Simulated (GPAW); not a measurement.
# Bands by layer and vacuum level of monolayer H-WTe2, part 3 of 5

Wanted: the bands by layer, the work function or ionisation potential, and valence spectra of monolayer H-WTe2. Spin–orbit coupling is left out of the bands unless a step names it.

GPAW 26.7.0; DFT, PBEsol, PAW datasets of GPAW, plane waves, scalar-relativistic.

So far, gap on the k-mesh (eV): step 2 (the crystal that the slab is cut from) 0.942.

**4. Bands by layer**

The main run: bands along the zone's path, the DOS and the planar potential.

run.py reads:

```python
import json
import numpy as np
from ase import Atoms
from ase.parallel import paropen
from gpaw import GPAW, PW, FermiDirac, Mixer, MixerDif, setup_paths

setup_paths.insert(0, '.')
atoms = Atoms(['Te', 'W', 'Te'],
              cell=[[3.479318, -0.0, 0.0], [-1.739659, 3.013178, 0.0], [0.0, 0.0, 18.587538]],
              scaled_positions=[[0.666667, 0.333333, 0.597547], [0.333333, 0.666667, 0.5], [0.666667, 0.333333, 0.402453]],
              pbc=(True, True, True))
params = dict(mode=PW(420),
              xc='PBEsol',
              kpts={'size': (12, 12, 1), 'gamma': True},
              occupations=FermiDirac(0.02),
              nbands=-8,
              maxiter=200,
              txt='gs.txt',
              mixer=Mixer(0.05, 8, 80))
atoms.calc = calc = GPAW(**params)
atoms.get_potential_energy()
ef = calc.get_fermi_level()
nk, ns = len(calc.get_ibz_k_points()), calc.get_number_of_spins()
out = dict(free=atoms.get_potential_energy(force_consistent=True), ef=ef, nel=calc.get_number_of_electrons(), cell=atoms.cell[:], frac=atoms.get_scaled_positions(wrap=False),
           eig=[[calc.get_eigenvalues(k, s) for k in range(nk)] for s in range(ns)], forces=atoms.get_forces(apply_constraint=False))
out['v'] = calc.get_electrostatic_potential().mean(axis=(0, 1))
out['site_potential'] = calc.get_atomic_electrostatic_potentials()
dos = calc.dos(shift_fermi_level=False)
e = ef + np.arange(-30, 12, 0.05)
out['e'], out['dos'] = e - ef, dos.raw_dos(e, width=0.12)
kpts = [[0.333333, 0.333333, 0.0], [0.316667, 0.316667, 0.0], [0.3, 0.3, 0.0], [0.283333, 0.283333, 0.0], ..., [0.35, 0.3, 0.0]]  # list cut here
bands = calc.fixed_density(kpts=kpts, symmetry='off', txt='bands.txt', convergence={'bands': -2})
out['band_e'] = [[bands.get_eigenvalues(k, s) for k in range(len(kpts))] for s in range(ns)]
bands.write('bands.gpw', mode='all')
with paropen('out.json', 'w') as f:
    json.dump(out, f, default=lambda a: a.tolist())
```

Started as:

```bash
gpaw-setup -f PBEsol Te > setup.log
gpaw-setup -f PBEsol W > setup.log
OMP_NUM_THREADS=1 mpirun -n 4 gpaw python run.py > run.log
```

Numbers of over 12 decimals in the logs are rounded to 6 here.

Log:

```text
__  _  _
 | _ |_)|_||  |
 |__||  | ||/\| - 26.7.0

units:  Angstrom and eV
cores:  4
OpenMP: True

Versions:

Paths:

Git-hashes:

OMP_NUM_THREADS: 1

Environment variables:
  GPAW_CPUPY:          False
  GPAW_DEBUG:          False
  GPAW_MPI_BACKEND:    cgpaw
  GPAW_MPI_OPTIONS:    None
  GPAW_NO_C_EXTENSION: False
  GPAW_NO_GPU_MPI:     False
  GPAW_TRACE:          False
  GPAW_USE_GPUS:       False

Input parameters:
  mode=PW(ecut=420.0),
  kpts=MonkhorstPack(size=(12, 12, 1), gamma=True),
  maxiter=200,
  mixer=Pulay(name='pulay', nmaxold=8, beta=0.05, weight=80, sigma=0.015, g_ss=None),
  nbands=-8,
  occupations=Occupations(name='fermi-dirac', width=0.02, fixmagmom=False),
  xc=XC(name='PBEsol')

Diagonalizing LCAO Hamiltonian
Converting LCAO to pw mode

           Te

        W

           Te

Atoms  # Å, Bohr magnetons
|   | symbol |         x |        y |         z |    initial magnetic moments |
|---|--------|-----------|----------|-----------|-----------------------------|
| 0 |     Te |  1.739661 | 1.004392 | 11.106928 | ( 0.0000,  0.0000,  0.0000) |
| 1 |      W | -0.000002 | 2.008786 |  9.293769 | ( 0.0000,  0.0000,  0.0000) |
| 2 |     Te |  1.739661 | 1.004392 |  7.480610 | ( 0.0000,  0.0000,  0.0000) |

Unit cell  # Å
| periodic |         x |         y |         z |   lengths |     angles |
|----------|-----------|-----------|-----------|-----------|------------|
|      yes |  3.479318 | -0.000000 |  0.000000 |  3.479318 |  90.000000 |
|      yes | -1.739659 |  3.013178 |  0.000000 |  3.479318 |  90.000000 |
|      yes |  0.000000 |  0.000000 | 18.587538 | 18.587538 | 119.999998 |

Number of symmetries: 2
Symmetry operations  # r_c * U_cc + t_c -> r_c
|   | kind |            matrix            |
|---|------|------------------------------|
| 0 |  E   |  1, 0, 0,  0, 1, 0,  0, 0, 1 |
| 1 |  σ   |  1, 0, 0,  0, 1, 0,  0, 0,-1 |

BZ-sampling:
  Number of BZ points: 144
  Number of IBZ points: 74

  Monkhorst-Pack size: [12, 12, 1]
  Monkhorst-Pack shift: [0.041667, 0.041667, 0.0]

K-points  # in reciprocal-cell coordinates
|     |                                coordinates |     weight |
|-----|--------------------------------------------|------------|
|   0 | ( -0.00000000,  -0.00000000,   0.00000000) | 0.00694444 |
|   1 | ( -0.00000000,   0.08333333,   0.00000000) | 0.01388889 |
|   2 | ( -0.00000000,   0.16666667,   0.00000000) | 0.01388889 |
|   3 | ( -0.00000000,   0.25000000,   0.00000000) | 0.01388889 |
|   4 | ( -0.00000000,   0.33333333,   0.00000000) | 0.01388889 |
|   5 | ( -0.00000000,   0.41666667,   0.00000000) | 0.01388889 |
|   6 | ( -0.00000000,   0.50000000,   0.00000000) | 0.00694444 |
|   7 | (  0.08333333,  -0.41666667,   0.00000000) | 0.01388889 |
|   8 | (  0.08333333,  -0.33333333,   0.00000000) | 0.01388889 |
|   9 | (  0.08333333,  -0.25000000,   0.00000000) | 0.01388889 |
| ... |                                            |            |
|  73 | (  0.50000000,   0.50000000,   0.00000000) | 0.00694444 |

Plane wave coefficients: 3827
Cutoff: 420.0 eV

Spin-components: 1 (collinear spins)
Bands:           21
Projectors:      16
Spin-degeneracy: 2
Datatype:        complex128

  Storage: CPU
  Wave functions: 93_911_328 bytes (23_477_832 per core)
  Projectors: 102_855_264 bytes (25_713_816 per core)

Parallelization:
  kpt:    4
  domain: 1
  band:   1

Density:
  Valence electrons: 26.0
  Components: 1
  Grid points: [18 18 90]
  Charge: 0.0  # |e|

Potential:
  Grid points: [18 18 90]

species:
  Te:
    name:    Tellurium
    Z:       52.0
    valence: 6
    core:    46
    charge:  0.0  # [|e|]
    compensation charges:
      type: gauss
      rc: 0.36  # [Å]
      lmax: 2
    cutoffs:
      filter: 2.09  # [Å]
      core: 3.17  # [Å]
    projectors
    | kind |    occ | energy [eV] | rcut [Å] |
    |------|--------|-------------|----------|
    |   5s |  2.000 |     -15.132 |    1.180 |
    |   5p |  4.000 |      -5.970 |    1.196 |
    |    s |        |      12.080 |    1.180 |
    |    p |        |      21.241 |    1.196 |
    |    d |        |       0.000 |    1.238 |

    Using partial waves for Te as LCAO basis

  W:
    name:    Tungsten
    Z:       74.0
    valence: 14
    core:    60
    charge:  0.0  # [|e|]
    compensation charges:
      type: gauss
      rc: 0.40  # [Å]
      lmax: 2
    cutoffs:
      filter: 2.36  # [Å]
      core: 3.02  # [Å]
    projectors
    | kind |    occ | energy [eV] | rcut [Å] |
    |------|--------|-------------|----------|
    |   5s |  2.000 |     -78.864 |    1.344 |
    |   6s |  2.000 |      -5.730 |    1.344 |
    |   5p |  6.000 |     -43.252 |    1.355 |
    |   6p |  0.000 |      -1.338 |    1.355 |
    |   5d |  4.000 |      -4.526 |    1.228 |
    |    d |        |      22.686 |    1.228 |

    Using partial waves for W as LCAO basis

Reference energy: -808066.588330  # eV

eigensolver:
  PPCG
  Converge bands: occupied
  niter=2

density mixing:
  Pulay-Mixer
  Linear mixing parameters: 0.05
  Old densities: 8
  Fourier metric: weight=80, sigma=0.015

occupation numbers:
  Fermi-Dirac:
    width: 0.0200  # eV

poisson solver:
  ecut: 3360.0  # eV

xc functional:
  name: PBEsol with 2 nearest neighbor stencil

Initialization done in: 1.514 s

convergence criteria:
- Maximum [total energy] change in last 3 cyles: 0.0005 eV / valence electron
- Maximum integral of absolute [dens]ity change: 0.0001 electrons / valence electron
- Maximum integral of absolute [eigenst]ate change: 4e-08 eV^2 / valence electron
maximum number of iterations: 200

SCF iterations
|iter     |     time |      energy | eigst |  dens |
|---------|----------|-------------|-------|-------|
|iter:   1|       0s |  -20.162523 | -0.04 |       |
|iter:   2|       3s |  -20.051306 | -1.66 | -1.18 |
|iter:   3|       6s |  -19.904787 | -2.24 | -1.23 |
|iter:   4|       9s |  -19.824478 | -2.23 | -1.34 |
|iter:   5|      11s |  -19.821073 | -2.89 | -1.65 |
|iter:   6|      14s |  -19.817017c| -3.13 | -1.84 |
|iter:   7|      17s |  -19.817370c| -3.79 | -2.47 |
|iter:   8|      20s |  -19.817073c| -3.99 | -2.61 |
|iter:   9|      23s |  -19.817051c| -5.07 | -3.27 |
|iter:  10|      25s |  -19.817051c| -5.72 | -3.53 |
|iter:  11|      28s |  -19.817052c| -6.20 | -3.82 |
|iter:  12|      31s |  -19.817052c| -6.72 | -4.30c|
|iter:  13|      34s |  -19.817052c| -7.17 | -4.43c|
|iter:  14|      36s |  -19.817052c| -7.53c| -5.05c|

Converged in 14 steps
SCF loop duration: 39.316 s (2.808 s/step)
Energy contributions relative to reference atoms: (reference = -808066.588330)

Energy contributions:
  Kinetic:          24.089870
  Coulomb:         -23.327620
  Zero:              0.075129
  External:          0.000000
  Xc:              -20.654430
  Entropy:          -0.000000
  Spinorbit:         0.000000
  ----------------------------
  Free energy:     -19.817052
  Extrapolated:    -19.817052

dipole moment: (3.114556, -1.798300, -0.000512)  # |e|*Ang

Fermi level: 0.716
Eigenvalues  # (at kpt = [-0.000, -0.000, 0.000])
| band index |      eig [eV] | occ [0-2] |
|------------|---------------|-----------|
|          0 |       -73.360 |     2.000 |
|        ... |               |           |
|          5 |       -11.825 |     2.000 |
|          6 |        -5.541 |     2.000 |
|          7 |        -1.903 |     2.000 |
|          8 |        -1.537 |     2.000 |
|          9 |        -1.537 |     2.000 |
|         10 |        -0.573 |     2.000 |
|         11 |        -0.573 |     2.000 |
|         12 |        -0.420 |     2.000 |
|         13 |         3.566 |     0.000 |
|         14 |         3.566 |     0.000 |
|         15 |         3.862 |     0.000 |
|         16 |         3.862 |     0.000 |
|         17 |         4.269 |     0.000 |
|         18 |         4.741 |     0.000 |
|         19 |         5.341 |     0.000 |
|         20 |         6.329 |     0.000 |

Gap: 1.252 eV
Transition (v -> c):
  (s=0, k=52, n=12, [0.33, 0.33, 0.00]) -> (s=0, k=52, n=13, [0.33, 0.33, 0.00])
No difference between direct/indirect transitions

Forces  # eV/Ang
|        x |        y |        z |
|----------|----------|----------|
| -0.00003 |  0.00002 | -0.01101 |  # Te   0
|  0.00006 | -0.00003 |  0.00000 |  # W    1
| -0.00003 |  0.00002 |  0.01101 |  # Te   2

Force computation time: 0.173  # s
```

Run time: 69 s. Hardware: 4 MPI ranks of Arm Neoverse V1, shared host; 4.6 min of CPU time.

This step gave:

- free energy: -19.82 eV
- Fermi energy: 0.7156 eV
- gap on the k-mesh: 1.252 eV
- ionisation potential, upper face: 4.758 eV
- ionisation potential, lower face: 4.758 eV

A(k,E), total over k along the path and E. Zero: valence-band maximum.

Ten even steps from '_' (0.03 eV⁻¹) to '@' (3.82 eV⁻¹), each cell a mean:
```
..______..::::::----==##@@%%++==--::......======++++==::....
--..____________..--##%%**%%##==::....::----======++::..::--
..----::::::::::==**++......==++++++==--......::::::++==::..
----++**++++++**++--..________::==----======++++++==--------
::--------::----::______________..----------::::::::::----::
::::......::::..____________________..________________..::::
____________________________________________________________
--::..________________________________________..........::--
....::--------::::----======----::......::----------::::....
______....--==++****##%%##%%%%##******==--------::..________
__....::--::--==++**==========++####++====--::::--::......__
----::....--::::----++######**--::::==++====------++==------
........--::::----++==::::::==++--......::------------......
----==++==----====::__________..==--..______......::==++==--
++++**++--------..______________..--==......::::::----==++++
----::::++++--..__________________..--++==--::........::----
--::::--::----..__________________..::----::............::--
++==------....::::..____________::::::::::::------------==++
::::::..________..::::::..::::::..______::::........::----::
____________________....::....____________..::::::--::..____
______________________________________________....__________
____________________________________________________________
```
Columns: k along the path (Å⁻¹) from 0 to 2.85; rows upwards: E (eV) from -7.23 to 3.84.

A(k,E), top over k along the path and E. Zero: valence-band maximum.

Ten even steps from '_' (0.01 eV⁻¹) to '@' (1.25 eV⁻¹), each cell a mean:
```
________....::::----==##@@%%++==--::......::----====--::____
..______________..--##%%**%%##==::......::::::::::==::__....
__..............==++==......==++====--::..____......--::..__
::::--::::----====--..________::--::::::::::::........::::::
............::--..______________..::::::::..______________..
________......______________________________________________
____________________________________________________________
..______________________________________________________....
____..............::::::::::::....____....::----::::....____
________..::--==--------------====----::::....::..__________
____..::--::::::::::..........::--====--::::....::::....____
::::::....::....::..::------::......::------------==--::::::
....__..::....::::--::......::--::____....::::::::::--......
------==--::::::::..____________::::..__________....--++----
++++++==::::::::__________________::::............::::====++
::--::::====::______________________::==--::............--::
::..::::::::::..____________________..::::::..____........::
====--::::..__....______________..::........--------------==
..::::..________..............::..______..::..........::::..
______________________......______________..::::::::::..____
______________________________________________..____________
____________________________________________________________
```
Columns: k along the path (Å⁻¹) from 0 to 2.85; rows upwards: E (eV) from -7.23 to 3.84.

A(k,E), middle over k along the path and E. Zero: valence-band maximum.

Values in eV⁻¹, 12 rows by 16 columns, each cell a mean:
```
0.27 0.10 0.12 0.14 0.17 0.33 0.43 0.40 0.24 0.14 0.15 0.38 0.48 0.51 0.27 0.30
0.41 0.70 0.60 0.49 0.48 0.29 0.07 0.16 0.41 0.46 0.40 0.37 0.61 0.69 0.70 0.40
0.60 0.54 0.51 0.45 0.24 0.05 0.03 0.03 0.13 0.32 0.46 0.62 0.59 0.54 0.57 0.60
0.27 0.12 0.12 0.10 0.06 0.05 0.05 0.05 0.05 0.06 0.07 0.07 0.07 0.08 0.12 0.28
0.46 0.46 0.39 0.35 0.27 0.32 0.42 0.37 0.25 0.18 0.20 0.18 0.16 0.29 0.43 0.45
0.08 0.11 0.14 0.32 0.63 0.78 0.83 0.80 0.82 0.78 0.56 0.40 0.33 0.18 0.09 0.08
0.14 0.10 0.16 0.24 0.35 0.74 0.82 0.81 0.46 0.22 0.26 0.26 0.24 0.23 0.16 0.14
0.28 0.32 0.24 0.28 0.40 0.13 0.07 0.09 0.30 0.30 0.09 0.11 0.16 0.22 0.28 0.28
0.17 0.19 0.32 0.33 0.09 0.04 0.03 0.03 0.05 0.21 0.33 0.27 0.25 0.22 0.19 0.17
0.16 0.16 0.18 0.26 0.29 0.12 0.06 0.08 0.22 0.32 0.24 0.09 0.06 0.07 0.10 0.15
0.03 0.04 0.03 0.03 0.08 0.26 0.32 0.30 0.17 0.04 0.04 0.10 0.09 0.09 0.08 0.03
0.01 0.01 0.01 0.01 0.02 0.02 0.03 0.03 0.02 0.01 0.01 0.02 0.03 0.02 0.01 0.01
```
Columns: k along the path (Å⁻¹) from 0 to 2.85; rows upwards: E (eV) from -7.23 to 3.84.

Peaks of A(k,E) at the labelled points: for each region the eleven nearest the zero at most, each over 6 % of that point's highest, and the highest may be left out; weight and spread sum the levels within three half widths or 0.3 eV, so near peaks share levels. Peaks of the spectral function, the first 40 of 63 rows:

```
point  weight on  E (eV)  A (1/eV)  weight near the peak  rms spread of levels (eV)
    K      total   -5.03     2.622                     2                      0.107
    K      total   -4.25     1.939                     1                          0
    K      total   -3.27     2.954                     2                      0.074
    K      total   -1.93      1.72                     1                          0
    K      total   -0.01     1.697                     1                          0
    K      total    1.25     1.783                     1                          0
    K      total    2.03     1.805                     1                          0
    K      total    3.05      1.76                     1                          0
    K        top   -5.07     0.699                 0.531                      0.107
    K        top   -4.25     0.538                 0.275                          0
    K        top   -3.31     0.955                 0.649                      0.073
    K        top   -1.93     0.493                 0.289                          0
    K        top   -0.01     0.217                 0.125                          0
    K        top    2.03     0.475                 0.284                          0
    K        top    3.05     0.256                 0.136                          0
    K     middle   -4.97     0.242                 0.162                      0.101
    K     middle   -4.25     0.267                 0.142                          0
    K     middle   -3.21     0.523                 0.317                      0.025
    K     middle   -1.93     0.256                 0.141                          0
    K     middle   -0.01     0.988                 0.596                          0
    K     middle    1.25     1.122                 0.667                          0
    K     middle    2.03     0.458                 0.218                          0
    K     middle    3.05     0.843                 0.502                          0
    Γ      total   -5.79     1.616                     1                          0
    Γ      total   -1.79     3.752                     3                      0.172
    Γ      total   -0.79     4.444                     3                      0.072
    Γ      total    3.37     4.463                     4                      0.148
    Γ      total    3.59     4.627                     5                      0.259
    Γ        top   -5.79     0.386                  0.24                          0
    Γ        top   -2.13     0.561                 0.456                      0.172
    Γ        top   -0.77       0.6                 0.413                      0.076
    Γ        top    3.37     1.422                 1.301                      0.148
    Γ        top    3.59      1.53                 1.614                      0.254
    Γ     middle   -5.79     0.646                 0.401                          0
    Γ     middle   -1.79     1.999                 1.278                      0.085
    Γ     middle   -0.79     1.377                 0.898                      0.069
    Γ     middle    3.59     0.627                 0.564                      0.187
    M      total   -5.01     1.701                     1                          0
    M      total   -3.69     1.721                     1                          0
    M      total   -2.45     1.879                     2                      0.286
```

From the valence-band maximum. Table of planar mean, electrostatic potential by z:

```
z (Å)  planar mean, electrostatic potential (eV)
    0                                       4.76
    1                                       4.76
    2                                       4.76
    3                                       4.76
    4                                       4.75
    5                                       4.70
    6                                       3.70
    7                                      -10.1
    8                                      -10.0
    9                                      -14.8
   10                                      -6.01
   11                                      -20.5
   12                                     -0.656
   13                                       4.43
   14                                       4.74
   15                                       4.76
   16                                       4.76
   17                                       4.76
   18                                       4.76
```

The DOS has structure finer than the step of the table below, so its rows give means over 0.5 eV, whole bins alone (the curve runs from -14.5 to 4.72 eV). Peaks (eV: height): -4.88: 3.75, -3.68: 3.84, -2.48: 3.52, -1.68: 4.53, -0.48: 3.54, 2.12: 5.90, 3.92: 4.05.

DOS against E, zero at the valence-band maximum; means over each step:

E (eV), DOS (states/eV/cell) and a bar:
```
    -14.0       0.00 
    -13.5       0.05 
    -13.0       0.45 ###
    -12.5       0.51 ####
    -12.0       1.07 ########
    -11.5       1.60 ############
    -11.0       2.43 ###################
    -10.5       1.87 ##############
    -10.0       0.02 
     -9.5       0.00 
     -9.0       0.00 
     -8.5       0.00 
     -8.0       0.00 
     -7.5       0.00 
     -7.0       0.00 
     -6.5       0.02 
     -6.0       0.68 #####
     -5.5       1.52 ############
     -5.0       2.36 ##################
     -4.5       1.44 ###########
     -4.0       2.29 ##################
     -3.5       2.46 ###################
     -3.0       2.34 ##################
     -2.5       2.62 ####################
     -2.0       2.49 ###################
     -1.5       3.88 ##############################
     -1.0       2.46 ###################
     -0.5       3.01 #######################
      0.0       0.43 ###
      0.5       0.00 
      1.0       0.11 #
      1.5       2.39 ##################
      2.0       3.84 ##############################
      2.5       3.50 ###########################
      3.0       1.51 ############
      3.5       2.07 ################
      4.0       3.25 #########################
```

Electrostatic potential energy averaged over the atom's compensation charge by atom:

```
atom  electrostatic potential energy averaged over the atom's compensation charge (eV)
 Te1                                                                              -132
  W2                                                                              -100
 Te3                                                                              -132
```

[end of part 3 of 5]

[Logs are printed without paths, hosts, clocks, repeated set-up lines and the standing remarks that a program may print on its own settings, such as how far it seeks lower states.]

[Hosts, paths, dates, database ids (printed as entryN), source tags and the programs' standing remarks are cut or masked in the printed files.]

[Maps of the electrostatic potential energy from the unnamed code leave out the sawtooth potential of an applied field or a dipole correction, so their vacuum need not be flat; work functions include it.]
